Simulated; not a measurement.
In doubt: masses and optical values from hybrid runs of this build are listed as unsure (in some of the runs), which bears on the screening that GW takes from such a start.

The crystal is Te2Pd (layers cut from the bulk crystal).

The cell holds 3 atoms: 2 Te and 1 Pd. Its edges and angles: a = 3.973 Å, b = 3.973 Å, c = 28.800 Å, α = 90.0°, β = 90.0°, γ = 120.0°. It derives from Te2Pd. Vacuum lies along c.

```xyz
3
Lattice="3.9733 0.0000 0.0000 -1.9866 3.4410 0.0000 0.0000 0.0000 28.8000" Properties=species:S:1:pos:R:3
Te    1.9866    1.1470   13.0003
Pd    0.0000    0.0000   14.4000
Te    0.0000    2.2940   15.7997
```

The structure was relaxed with PBE-D3(BJ). The runs that relaxed it are not among those shown. Spin-orbit coupling is left out unless a run names it. PAW set soft_2, made with PBE.

Gaps computed with an electronic-structure code without a self-energy: HSE06 0.47 eV.

Estimate the G0W0@HSE06 gap with 6×6×1 mesh, 217 empty bands, screening to 39 eV, default PAW files.

About 0.99 eV: on its mesh the run moves the gap from 0.71 eV by +0.29 eV. Bands and cutoff are finite, so the gap is not at the basis limit. The miss can reach some tenths of an eV and take either sign; the mesh is an error of its own. Mesh or cutoff lie under what a gap needs, so these runs test behaviour and cost; their gaps are not to be quoted. The mesh in the plane is coarse for a sheet; gap and any exciton binding can still move on denser ones. The runs have no spin polarisation. For a closed low-spin shell that is the natural state; where a d or f shell is open it is a constraint, and the gap is then not the crystal's own. With d states at the gap, one-shot GW leans hard on its start. The many-body steps are scalar-relativistic: spin-orbit coupling is not in them.

What the underlying runs cost (HSE06, Te2Pd, 3 atoms, cutoff 420 eV), all on 4 threads of Arm Neoverse V1, shared host:

| run | k-mesh | empty bands | screening cutoff | frequencies | wall time |
| --- | --- | --- | --- | --- | --- |
| SCF and bands | 3×3×1 | – | – | – | 55 s |
| G0W0 | 6×6×1 | 217 | 39 eV | contour deformation | 6.2 min |

[Paths, hosts, dates, memory and timing lines, banners, echoed tables and standing remarks are left out of the program output.]

[Logs are printed without paths, hosts, clocks, repeated set-up lines and the standing remarks that a program may print on its own settings, such as how far it seeks lower states.]

[Runs of the session that timed out or met a known fault of the program may be left out.]

[Cells called generated may have been cut or substituted from an entry of the Crystallography Open Database or the Materials Project.]

[Hosts, paths, dates, database ids (printed as entryN), source tags and the programs' standing remarks are cut or masked in the printed files.]
